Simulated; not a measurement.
# CsH (Fm-3m): vibrational entropy S against temperature, fitted and tested on a withheld row

The database entry behind the starting cell differs from later determinations by our own check (0.1 to 0.3 % short, probably kX units), so it need not match the best structure at ambient conditions.

System: CsH (Fm-3m), 1 Cs and 1 H in the cell. Cell as run: a = 4.421, b = 4.421, c = 4.421 Å, angles 60.0, 60.0, 60.0°, 2 atoms. From the study “CsH (Fm-3m): from the cell to its phonons”.

Method: DFT PBEsol, scalar-relativistic, plane waves, PAW. Settings shared by all rows: cutoff 420 eV, 8×8×8 k-mesh, 4×4×4 q-mesh, fixed occupations. Without the field, the optical modes at Γ form one degenerate level at 402 cm⁻¹. With the macroscopic field of the longitudinal modes the top of the zone-centre spectrum lies at 689 cm⁻¹, against 402 cm⁻¹ without it. Spin-orbit coupling is left out, which can matter for the heavy elements here. These are harmonic frequencies at zero temperature: anharmonic shifts, linewidths and thermal expansion are left out.

Harmonic thermodynamic functions per atom, from the density of states. Interpolated from a 4×4×4 q mesh.

Computed values, one withheld:

| temperature (K) | vibrational entropy S (J/mol-atom/K) |
| --- | --- |
| 0 | 0.00 |
| 50 | 10.79 |
| 100 | 18.89 |
| 200 | 28.86 |
| 300 | 36.35 |
| 400 | 42.39 |
| 500 | ? |
| 600 | 51.59 |
| 700 | 55.23 |
| 800 | 58.43 |
| 900 | 61.27 |
| 1000 | 63.83 |

Q: Choose a law, fit it, and give the withheld vibrational entropy S (temperature = 500 K).

**Law.** At high temperature the harmonic entropy is S = 3R [ln(T/θ₀) + 1] + b/T², with kθ₀ the geometric mean of ħω, so S − 3R ln T is a straight line in 1/T² (3R = 24.943 J/(mol K), T in K). Only rows from 300 K up are used. In symbols, S − 3R ln T = c0 + c1 (10⁴/T²), with vibrational entropy S in J/mol-atom/K.

**Fit.** Least squares on 7 rows: the means are 0.0371096 for 10⁴/T² and -107.759 for S − 3R ln T; the sums about the means are Sxx = 0.00829651 and Sxy = 0.20984. So c1 = Sxy/Sxx = 25.2926 and c0 = -107.759 − c1 × 0.0371096 = -108.697.

| temperature (K) | 10⁴/T² | S − 3R ln T | computed | fit | computed − fit |
| --- | --- | --- | --- | --- | --- |
| 300 | 0.11111 | -105.9217 | 36.35 | 36.385 | -0.035 |
| 400 | 0.0625 | -107.0575 | 42.39 | 42.331 | 0.059 |
| 600 | 0.027778 | -107.9712 | 51.59 | 51.567 | 0.023 |
| 700 | 0.020408 | -108.1762 | 55.23 | 55.225 | 0.005 |
| 800 | 0.015625 | -108.3069 | 58.43 | 58.435 | -0.005 |
| 900 | 0.012346 | -108.4049 | 61.27 | 61.290 | -0.020 |
| 1000 | 0.01 | -108.4729 | 63.83 | 63.859 | -0.029 |

The intercept is 3R (1 − ln θ₀), so θ₀ = exp(1 − c0/3R) = 212 K, or 148 cm⁻¹.

**Prediction.** At temperature = 500 K, 10⁴/T² = 0.04, the fit gives S − 3R ln T = -107.6853, so the law predicts 47.328 J/mol-atom/K. The computed value is 47.38 J/mol-atom/K, 0.052 above the prediction (0.1 % of it). The row lies between fitted rows, so this is an interpolation.

Cost of the run (DFPT phonons, PBEsol, CsH, 2 atoms, k-mesh 8×8×8, cutoff 420 eV, q-mesh 4×4×4): 46 s of wall time on 4 threads of Intel Xeon Platinum 8488C (Sapphire Rapids), shared host.

[Hosts, paths, dates, database ids (printed as entryN), source tags and the programs' standing remarks are cut or masked in the printed files.]
